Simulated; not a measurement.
# CuH2O2 (Spertiniite): which magnetic order is lowest

Does CuH2O2 (Spertiniite) prefer parallel or opposed moments?

Main program and level: unnamed code; PBE with U = 6 eV on Cu d; plane-wave spin-polarised DFT, collinear, PAW, self-consistent single point; PAW set soft_1.

### 1. Set-up

Symmetry: Cmc2_1, No. 36, orthorhombic system. The conventional cell has a = 2.947 Å, b = 10.593 Å, c = 5.256 Å, α = 90.00°, β = 90.00°, γ = 90.00°. Cu has 5 O at 1.95 to 2.36 Å nearest. Nearest to H lie 1 O at 1.00 Å. H has 1 O at 1.07 Å nearest. Nearest to O lie 2 H at 1.00 to 1.92 Å and 2 Cu at 1.97 Å. Nearest to O lie 1 H at 1.07 Å and 3 Cu at 1.95 to 2.36 Å. Farther neighbours and most contacts between anions are not listed.

### 2. Order 1, typed as ferro ++

The density is converged from the given moments; the state reached depends on that start.

All moments start parallel, the simplest order.

input.yaml

```yaml
crystal:
  lattice:
    - [1.47355, -5.2965, 0.0]
    - [1.47355, 5.2965, 0.0]
    - [0.0, 0.0, 5.2564]
  atoms:
    - { symbol: Cu, position: [0.818, 0.182, 0.25], spin: 1.0 }
    - { symbol: Cu, position: [0.182, 0.818, 0.75], spin: 1.0 }
    - { symbol: H, position: [0.4942, 0.5058, 0.4118] }
    - { symbol: H, position: [0.5058, 0.4942, 0.9118] }
    - { symbol: H, position: [0.0999, 0.9001, 0.1914] }
    - { symbol: H, position: [0.9001, 0.0999, 0.6914] }
    - { symbol: O, position: [0.4417, 0.5583, 0.2534] }
    - { symbol: O, position: [0.5583, 0.4417, 0.7534] }
    - { symbol: O, position: [0.2006, 0.7994, 0.1967] }
    - { symbol: O, position: [0.7994, 0.2006, 0.6967] }
magnetization:
  spin_polarized: true
kpoints:
  mp_grid: { grid: [8, 8, 4] }
hamiltonian:
  xc: pbe
  hubbard:
    sites: [{ species: Cu, l: d, u_eff: 6.0 }]
    projectors: ortho-atomic
  pseudopotentials: { kind: paw, paw: { folder: soft_1 } }
scf:
  occupations: { method: fermi_dirac, width: 0.05 }
checkpoint:
  write: ground.run
  compress: false
  write_wavefunctions: false
  write_every: 100000
```

Command:

```
$ dft run input.yaml --threads 8 --pin off --max-ram 15360MiB --backend cpu --events-out ev --progress --plain --runs-dir out
```

Numbers of over 12 decimals in the logs are rounded to 6 here.

The program printed:

```text
Engine: dft, aarch64-unknown-linux-gnu
Pseudopotentials: kind: paw
Pseudopotential: Cu, paw, valence charge 19, recommended cutoff 420 eV (normal), soft_1/Cu.paw
Pseudopotential: H, paw, valence charge 1, recommended cutoff 420 eV (normal), soft_1/H.paw
Pseudopotential: O, paw, valence charge 6, recommended cutoff 420 eV (normal), soft_1/O.paw
Functional definition: PBE
  parameter kappa = 0.804
  parameter beta = 0.066725
  exchange = pbe_x(kappa = kappa, mu = beta*pi^2/3)
  correlation = pbe_c(beta = beta)
Crystal: 10 atoms, lattice volume = 82.049 Å³
Basis set: ecut = 420 eV, 1605 PW (Γ)
Bands: 44, of which v1, the nominal top of the filled ones, is band 33 counted from 1 (32 counted from 0)
Symmetry: 4 space group operations
Space group: Cmc21 (ITA 36), of the structure as read, at distance tolerance 4.3e-5 Å
Magnetic group: BNS 36.172 (UNI 270), of the structure as read, at distance tolerance 4.3e-5 Å
k-points: 63 of 256 (time reversal used)
Non-local potential: Cu, projectors of the file, l = 0: 3, l = 1: 2, l = 2: 3, l = 3: 1
Non-local potential: H, projectors of the file, l = 0: 2, l = 1: 1
Non-local potential: O, projectors of the file, l = 0: 2, l = 1: 2, l = 2: 1
PAW form: soft (Blöchl's): semilocal exchange-correlation on the pseudo side does not see the compensation charge
PAW one-centre angular grid: Cu, 590 points (default); XC on 64 Gauss nodes
PAW one-centre angular grid: H, 110 points (default); XC on 64 Gauss nodes
PAW one-centre angular grid: O, 110 points (default); XC on 64 Gauss nodes
Initial density: superposition of atomic densities (chi_scale 0.1, normalization cell, long waves kept (reshape's long-wave potential 0.25 eV rms))
Starting moments: Σ|m| = 2 μB on 2 of 10 sites
Initial wavefunctions: pseudopotential atomic-orbital guess
Functional: x = pbe(κ = 0.804, μ = 0.219515), c = pbe(β = 0.066725)
SCF iter   1: F=—  HF=-15582.156285 eV  |F-HF|=—  |Δ(HF+E_count)|=         —  Δρ=1.63e-1 (↑3.45e-2 ↓1.63e-1)  dr2=2.29e1  dr2_m=4.30e0  M=0.327 μB ∫|m|=0.362 μB  β_m=0.30  ethr=3.10e-3  ⟨swp⟩=5.6  Hψ=19949  notcnv=0  defer=7
preconditioner: auto → Kerker (q_TF=auto, 2.631 Å⁻¹)  [metal: Δε(μ)=0.002 eV  Ē_g=16.327 eV  σ=0.050 eV  W_gap=0.01  n_scr=24 (ndim 8)  ℏωp=29.0 eV  f_vac=0.002  D(μ)=3.92/eV (n_scr^D=36)]
spin=Collinear: Kerker preconditioning applied to the charge; magnetization (m = ρ↑ − ρ↓) channel mixes plain (no charge-response kernel on spin).
SCF iter   2: F=—  HF=-15578.628334 eV  |F-HF|=—  |Δ(HF+E_count)|=    3.53e0  Δρ=7.36e-2 (↑3.50e-2 ↓7.36e-2)  dr2=5.28e0  dr2_m=1.62e0  M=0.461 μB ∫|m|=0.501 μB  β_m=0.30  ethr=3.10e-3  ⟨swp⟩=2.1  Hψ=11670  notcnv=0  defer=446
SCF iter   3: F=—  HF=-15577.974459 eV  |F-HF|=—  |Δ(HF+E_count)|=   6.54e-1  Δρ=3.66e-2 (↑3.38e-2 ↓3.66e-2)  dr2=2.19e0  dr2_m=6.52e-1  M=0.550 μB ∫|m|=0.591 μB  β_m=0.30  ethr=3.10e-3  ⟨swp⟩=2.4  Hψ=8365  notcnv=0  defer=442
SCF iter   4: F=—  HF=-15577.892154 eV  |F-HF|=—  |Δ(HF+E_count)|=   8.23e-2  Δρ=2.61e-2 (↑2.61e-2 ↓1.38e-2)  dr2=7.08e-1  dr2_m=1.61e-1  M=0.791 μB ∫|m|=0.830 μB  β_m=0.30  ethr=3.10e-3  ⟨swp⟩=2.1  Hψ=8489  notcnv=0  defer=439
SCF iter   5: F=—  HF=-15578.164863 eV  |F-HF|=—  |Δ(HF+E_count)|=   2.73e-1  Δρ=1.91e-2 (↑1.47e-2 ↓1.91e-2)  dr2=3.94e-1  dr2_m=7.52e-2  M=1.204 μB ∫|m|=1.244 μB  β_m=1.00  ethr=1.07e-3  ⟨swp⟩=2.0  Hψ=9576  notcnv=0  defer=499
SCF iter   6: F=—  HF=-15578.127678 eV  |F-HF|=—  |Δ(HF+E_count)|=   3.72e-2  Δρ=1.27e-2 (↑1.27e-2 ↓6.66e-3)  dr2=5.04e-2  dr2_m=4.86e-2  M=1.489 μB ∫|m|=1.548 μB  β_m=1.00  ethr=5.97e-4  ⟨swp⟩=2.3  Hψ=8144  notcnv=0  defer=502
SCF iter   7: F=—  HF=-15578.323248 eV  |F-HF|=—  |Δ(HF+E_count)|=   1.96e-1  Δρ=1.02e-2 (↑1.02e-2 ↓9.00e-3)  dr2=2.89e-2  dr2_m=6.22e-2  M=1.757 μB ∫|m|=1.831 μB  β_m=1.00  ethr=7.64e-5  ⟨swp⟩=2.1  Hψ=10061  notcnv=0  defer=478
SCF iter   8: F=—  HF=-15578.475186 eV  |F-HF|=—  |Δ(HF+E_count)|=   1.52e-1  Δρ=6.44e-3 (↑6.44e-3 ↓5.48e-3)  dr2=1.34e-2  dr2_m=2.20e-2  M=1.929 μB ∫|m|=2.014 μB  β_m=1.00  ethr=4.37e-5  ⟨swp⟩=2.3  Hψ=10003  notcnv=0  defer=478
SCF iter   9: F=—  HF=-15578.588348 eV  |F-HF|=—  |Δ(HF+E_count)|=   1.13e-1  Δρ=5.60e-3 (↑2.32e-3 ↓5.60e-3)  dr2=1.14e-2  dr2_m=8.00e-3  M=1.990 μB ∫|m|=2.087 μB  β_m=1.00  ethr=2.03e-5  ⟨swp⟩=2.1  Hψ=10128  notcnv=0  defer=471
SCF iter  10: F=—  HF=-15578.709570 eV  |F-HF|=—  |Δ(HF+E_count)|=   1.21e-1  Δρ=7.18e-3 (↑1.45e-3 ↓7.18e-3)  dr2=4.21e-2  dr2_m=6.77e-3  M=1.999 μB ∫|m|=2.105 μB  β_m=0.30  ethr=1.72e-5  ⟨swp⟩=2.0  Hψ=7293  notcnv=0  defer=467
[...]
spin-set hold released at iteration 10 (site moments contracting): the magnetisation degrees of freedom join the quasi-Newton model from the next iteration; the mixer history was flushed
[...]
SCF iter  12: F=—  HF=-15578.929396 eV  |F-HF|=—  |Δ(HF+E_count)|=   1.28e-1  Δρ=5.87e-3 (↑1.40e-3 ↓5.87e-3)  dr2=3.68e-2  dr2_m=6.80e-3  M=2.000 μB ∫|m|=2.120 μB  β_m=0.67  ethr=1.72e-5  ⟨swp⟩=2.2  Hψ=10695  notcnv=0  defer=491
SCF iter  13: F=—  HF=-15578.926390 eV  |F-HF|=—  |Δ(HF+E_count)|=   3.01e-3  Δρ=4.52e-3 (↑2.55e-3 ↓4.52e-3)  dr2=1.68e-2  dr2_m=1.04e-3  M=2.000 μB ∫|m|=2.116 μB  β_m=0.56  ethr=1.72e-5  ⟨swp⟩=2.2  Hψ=11178  notcnv=0  defer=483
SCF iter  14: F=—  HF=-15578.927436 eV  |F-HF|=—  |Δ(HF+E_count)|=   1.05e-3  Δρ=7.94e-4 (↑7.66e-4 ↓7.94e-4)  dr2=2.60e-3  dr2_m=1.10e-5  M=2.000 μB ∫|m|=2.116 μB  β_m=0.78  ethr=1.72e-5  ⟨swp⟩=2.0  Hψ=10264  notcnv=0  defer=485
SCF iter  15: F=—  HF=-15578.927861 eV  |F-HF|=—  |Δ(HF+E_count)|=   4.25e-4  Δρ=3.99e-4 (↑3.84e-4 ↓3.99e-4)  dr2=7.44e-4  dr2_m=4.04e-6  M=2.000 μB ∫|m|=2.115 μB  β_m=0.83  ethr=3.95e-6  ⟨swp⟩=2.1  Hψ=7015  notcnv=0  defer=485
SCF iter  16: F=—  HF=-15578.927740 eV  |F-HF|=—  |Δ(HF+E_count)|=   1.22e-4  Δρ=1.95e-4 (↑1.29e-4 ↓1.95e-4)  dr2=1.43e-4  dr2_m=2.97e-6  M=2.000 μB ∫|m|=2.115 μB  β_m=0.84  ethr=1.13e-6  ⟨swp⟩=2.0  Hψ=8108  notcnv=0  defer=485
SCF iter  17: F=—  HF=-15578.927738 eV  |F-HF|=—  |Δ(HF+E_count)|=   2.16e-6  Δρ=8.48e-5 (↑7.01e-5 ↓8.48e-5)  dr2=4.74e-5  dr2_m=2.25e-7  M=2.000 μB ∫|m|=2.115 μB  β_m=0.92  ethr=2.17e-7  ⟨swp⟩=1.6  Hψ=5272  notcnv=0  defer=485
SCF iter  18: F=—  HF=-15578.927740 eV  |F-HF|=—  |Δ(HF+E_count)|=   2.30e-6  Δρ=7.82e-5 (↑5.38e-5 ↓7.82e-5)  dr2=1.28e-5  dr2_m=3.51e-7  M=2.000 μB ∫|m|=2.115 μB  β_m=0.76  ethr=7.18e-8  ⟨swp⟩=2.0  Hψ=7817  notcnv=0  defer=485
SCF iter  19: F=—  HF=-15578.927738 eV  |F-HF|=—  |Δ(HF+E_count)|=   2.08e-6  Δρ=2.36e-5 (↑1.40e-5 ↓2.36e-5)  dr2=1.28e-6  dr2_m=5.03e-8  M=2.000 μB ∫|m|=2.115 μB  β_m=0.88  ethr=1.94e-8  ⟨swp⟩=2.1  Hψ=7520  notcnv=0  defer=485
SCF iter  20: F=—  HF=-15578.927738 eV  |F-HF|=—  |Δ(HF+E_count)|=   5.14e-7  Δρ=1.80e-5 (↑5.81e-6 ↓1.80e-5)  dr2=4.49e-7  dr2_m=4.56e-8  M=2.000 μB ∫|m|=2.115 μB  β_m=0.94  ethr=1.94e-9  ⟨swp⟩=2.0  Hψ=7874  notcnv=0  defer=485
SCF iter  21: F=-15578.927738 eV  HF=-15578.927738 eV  |F-HF|=1.53e-9  |Δ(HF+E_count)|=   1.57e-8  Δρ=3.40e-6 (↑2.37e-6 ↓3.40e-6)  dr2=4.46e-8  dr2_m=8.06e-10  M=2.000 μB ∫|m|=2.115 μB  ethr=1.52e-10  ⟨swp⟩=1.5  Hψ=13493  notcnv=0
SCF 1 converged in 21 iterations: F = -15578.927738 eV  dr2 = 4.46e-8
  greatest PAW one-centre occupation: 1.000 electrons in one spin orbital (limit 2), on the Cu atom at site 1 (counted from 0), in its partial waves of l = 0
SCF converged after 21 iterations
Magnetization: 2.0000 μB (34.0000 up, 32.0000 down)
Absolute magnetization: 2.0843 μB (∫|ρ↑−ρ↓|, with the PAW one-centre terms)
Spin contamination: 0.0017 ħ² per cell (⟨S²⟩ above its minimum at these occupations)
Per-site moments (μB) at R_I (Å): [(0.699018, 0.803733), (0.699018, 0.803733), (-0.000110276, 0.413021), (-0.000110276, 0.413021), (0.00481577, 0.440170), (0.00481577, 0.440170), (0.063839, 0.413021), (0.063839, 0.413021), (0.067870, 0.440170), (0.067870, 0.440170)]
Free energy (F): -15578.927738 eV
Harris-Foulkes:  -15578.927738 eV  (|F-HF|=1.53e-9)
Internal energy: -15578.927738 eV  (E = F + TS)
E sigma→0 (E₀):  -15578.927738 eV
Entropy (-TS):   -0.000001 eV (-0.000 meV/atom)
Fermi energy:    6.413621 eV
--- Per-component energies (eV) ---
  E_band       = -1224.036198
  E_kinetic    = 1235.192139
  E_local      = -13994.279331  (includes V_loc(G=0)·N_el)
  E_nonlocal   = 1987.460732
  E_hartree    = 5908.136769
  E_xc         = -454.401390
  E_vxc        = -582.177780  (∫ρ·V_xc dr)
  E_hubbard    = 1.599799  (on-site DFT+U / exact-exchange correction)
  E_vhub       = -52.690404  (the Hubbard potential's part of the band-sum identity)
  E_paw        = -4271.085123  (= ΣΔE_a)
  E_vpaw       = -1633.820536  (= ΣTr[D̂ρ^β])
  E_aug_tail   = 0.001825  (compensation charges beyond the density's cutoff)
  E_ewald      = -5991.553156
  E_smearing   = -0.000001  (= −TS)
  E_closure    = 0.000000  (closes the sum)
  Σ components = -15578.927738   (vs F -15578.927738, Δ=0.00e0)
Occupation matrices written to <dir>
```

Elapsed: 10 s, on 8 threads of Arm Neoverse V2, shared host; peak memory 0.69 GiB.

The column dr2 measures how far the density is from self-consistency, as an energy; F and HF (Harris–Foulkes) agree once it is small.

Site moment by atom:

```tsv
atom	site moment (μB)
Cu1	0.699
Cu2	0.699
H3	0.000
H4	0.000
H5	0.005
H6	0.005
O7	0.064
O8	0.064
O9	0.068
O10	0.068
```

The run ends ferromagnetic, with moments up to 0.699 μB.

### 3. Run 2 (antiferro +−)

Now an order with opposed moments, at the same cutoff and smearing.

The shells start from the occupation matrices of the lowest run so far, in the hope that the orders share one orbital state.

Changes to input.yaml since step 2:

```diff
@@ -7,3 +7,3 @@
     - { symbol: Cu, position: [0.818, 0.182, 0.25], spin: 1.0 }
-    - { symbol: Cu, position: [0.182, 0.818, 0.75], spin: 1.0 }
+    - { symbol: Cu, position: [0.182, 0.818, 0.75], spin: -1.0 }
     - { symbol: H, position: [0.4942, 0.5058, 0.4118] }
@@ -23,3 +23,34 @@
   hubbard:
-    sites: [{ species: Cu, l: d, u_eff: 6.0 }]
+    occupation_matrices:
+      a0_more:
+        matrix:
+          - [0.9916, 0.0, 0.0013, 0.0012, 0.0]
+          - [0.0, 0.9978, 0.0, 0.0, -0.0005]
+          - [0.0013, 0.0, 0.9977, -0.0002, 0.0]
+          - [0.0012, 0.0, -0.0002, 0.9969, 0.0]
+          - [0.0, -0.0005, 0.0, 0.0, 0.9937]
+      a0_less:
+        matrix:
+          - [0.9905, 0.0, 0.0015, 0.0015, 0.0]
+          - [0.0, 0.9885, 0.0, 0.0, -0.0775]
+          - [0.0015, 0.0, 0.9977, -0.0003, 0.0]
+          - [0.0015, 0.0, -0.0003, 0.9969, 0.0]
+          - [0.0, -0.0775, 0.0, 0.0, 0.3628]
+      a1_more:
+        matrix:
+          - [0.9916, 0.0, -0.0013, 0.0012, 0.0]
+          - [0.0, 0.9978, 0.0, 0.0, 0.0005]
+          - [-0.0013, 0.0, 0.9977, 0.0002, 0.0]
+          - [0.0012, 0.0, 0.0002, 0.9969, 0.0]
+          - [0.0, 0.0005, 0.0, 0.0, 0.9937]
+      a1_less:
+        matrix:
+          - [0.9905, 0.0, -0.0015, 0.0015, 0.0]
+          - [0.0, 0.9885, 0.0, 0.0, 0.0775]
+          - [-0.0015, 0.0, 0.9977, 0.0003, 0.0]
+          - [0.0015, 0.0, 0.0003, 0.9969, 0.0]
+          - [0.0, 0.0775, 0.0, 0.0, 0.3628]
+    sites:
+      - { site: 0, l: d, u_eff: 6.0, starting_ns: [{ spin: up, occupation_matrix: a0_more }, { spin: down, occupation_matrix: a0_less }] }
+      - { site: 1, l: d, u_eff: 6.0, starting_ns: [{ spin: up, occupation_matrix: a1_less }, { spin: down, occupation_matrix: a1_more }] }
     projectors: ortho-atomic
@@ -28,2 +59,3 @@
   occupations: { method: fermi_dirac, width: 0.05 }
+  lower_state_search: "off"
 checkpoint:
```

The program printed:

```text
[...]
Crystal: 10 atoms, lattice volume = 82.049 Å³
Basis set: ecut = 420 eV, 1605 PW (Γ)
Bands: 44, of which v1, the nominal top of the filled ones, is band 33 counted from 1 (32 counted from 0)
Symmetry: 2 space group operations
[...]
k-points: 78 of 256 (time reversal used)
[...]
Starting moments: Σ|m| = 2 μB on 2 of 10 sites
Starting magnetic order: altermagnet, d-wave, planar spin-momentum locking; spin-degenerate planes through Γ normal to [0 0 1], [1 -1 0] of the run's lattice
[...]
SCF iter   1: F=—  HF=-15580.787827 eV  |F-HF|=—  |Δ(HF+E_count)|=         —  Δρ=9.21e-2 (↑9.21e-2 ↓9.21e-2)  dr2=1.54e1  dr2_m=2.27e0  M=-0.000 μB ∫|m|=1.314 μB  β_m=0.30  ethr=3.10e-3  ⟨swp⟩=5.6  Hψ=24712  notcnv=0  defer=39
[...]
SCF iter   2: F=—  HF=-15578.897808 eV  |F-HF|=—  |Δ(HF+E_count)|=    1.89e0  Δρ=3.78e-2 (↑3.78e-2 ↓3.78e-2)  dr2=3.19e0  dr2_m=3.47e-1  M=-0.000 μB ∫|m|=2.041 μB  β_m=0.30  ethr=3.10e-3  ⟨swp⟩=2.2  Hψ=14166  notcnv=0  defer=544
[...]
spin=Collinear: Resta preconditioning applied to the charge; magnetization (m = ρ↑ − ρ↓) channel mixes plain (no charge-response kernel on spin).
SCF iter   3: F=—  HF=-15578.680582 eV  |F-HF|=—  |Δ(HF+E_count)|=   2.17e-1  Δρ=2.57e-2 (↑2.57e-2 ↓2.57e-2)  dr2=1.56e0  dr2_m=1.79e-1  M=-0.000 μB ∫|m|=2.047 μB  β_m=0.30  ethr=3.10e-3  ⟨swp⟩=3.0  Hψ=12564  notcnv=0  defer=540
[...]
SCF iter  16: F=-15578.926502 eV  HF=-15578.926502 eV  |F-HF|=5.11e-9  |Δ(HF+E_count)|=   2.94e-9  Δρ=1.92e-6 (↑1.92e-6 ↓1.80e-6)  dr2=7.39e-9  dr2_m=1.64e-10  M=0.000 μB ∫|m|=2.111 μB  ethr=4.18e-11  ⟨swp⟩=1.0  Hψ=17050  notcnv=0
SCF 1 converged in 16 iterations: F = -15578.926502 eV  dr2 = 7.39e-9
[...]
SCF converged after 16 iterations
an eigenvalue changed by more than its tolerance at an iteration that met the thresholds in force, so the SCF went on 1 time: the last check found none over its tolerance
Magnetization: 0.0000 μB (33.0000 up, 33.0000 down)
Absolute magnetization: 2.0798 μB (∫|ρ↑−ρ↓|, with the PAW one-centre terms)
[...]
Per-site moments (μB) at R_I (Å): [(0.698735, 0.803733), (-0.698734, 0.803733), (-5.773040341900821e-5, 0.413021), (5.772384416687025e-5, 0.413021), (0.00477881, 0.440170), (-0.00477882, 0.440170), (0.061876, 0.413021), (-0.061877, 0.413021), (0.069799, 0.440170), (-0.069799, 0.440170)]
Free energy (F): -15578.926502 eV
[...]
Internal energy: -15578.926501 eV  (E = F + TS)
E sigma→0 (E₀):  -15578.926502 eV
Entropy (-TS):   -0.000000 eV (-0.000 meV/atom)
Fermi energy:    6.414935 eV
[...]
--- Specified on-site occupations, and those of the state reported ---
  electrons in the specified blocks: 18.6282 specified, 18.6291 found
  site 0 (l=d) ↓: largest change of an orbital's occupation 0.0006; electrons 4.3364 specified, 4.3368 found; spectral distance 0.0008
  site 1 (l=d) ↑: largest change of an orbital's occupation 0.0006; electrons 4.3364 specified, 4.3368 found; spectral distance 0.0008
[...]
Occupation matrices written to <dir>
```

It took 11 s on 8 threads; peak memory 0.77 GiB.

Site moment by atom:

```tsv
atom	site moment (μB)
Cu1	0.699
Cu2	-0.699
H3	0.000
H4	0.000
H5	0.005
H6	-0.005
O7	0.062
O8	-0.062
O9	0.070
O10	-0.070
```

The run ends antiferromagnetic, with moments up to 0.699 μB, 0.124 meV an atom above the first run in free energy.

### 4. The states side by side

Lowest of the starts tried; no proof of the ground state. Ranking, by row:

```tsv
typed order	final state	order kept	energy over the lowest (meV an atom)	energy (meV a magnetic atom)	largest moment (μB)	net moment (μB a cell)	atoms
ferro ++	ferromagnetic	yes	0	0	0.699	2	10
antiferro +-	antiferromagnetic	yes	0.124	0.618	0.699	0	10
```

### 5. Summary of results

```json
{
  "lowest state found": "ferromagnetic (typed ferro ++)",
  "largest site moment in that state": "0.699 μB",
  "net moment a cell in that state": "2 μB",
  "next state": "antiferromagnetic, 0.618 meV a magnetic atom higher"
}
```

In words: Of the runs that finished, the ferromagnetic state from the start «ferro ++» lies lowest, with moments up to 0.699 μB, 0.62 meV a magnetic atom below the next, an antiferromagnetic state. The two lowest states lie so close that the mesh, the functional or spin–orbit coupling could swap them. The moments on Cu change by no more than 1 % between the orders, so they keep their size.

What this leaves open: Only 2 distinct end states were reached, which is no proof of the ground state: further patterns and wavevectors are not in the ranking. The cell is a database entry; whether it is the phase that this substance takes at low temperature was not checked, so the results belong to this structure alone.

[Logs and program files are shortened in this print: banners, set-up blocks, solver, clock and traceback lines can be left out without a mark of their own.]

[Logs are printed without paths, hosts, clocks, repeated set-up lines and the standing remarks that a program may print on its own settings, such as how far it seeks lower states.]

[Hosts, paths, dates, database ids (printed as entryN), source tags and the programs' standing remarks are cut or masked in the printed files.]

[Where a cell is said to come from a database of computed structures, the database is the Materials Project.]
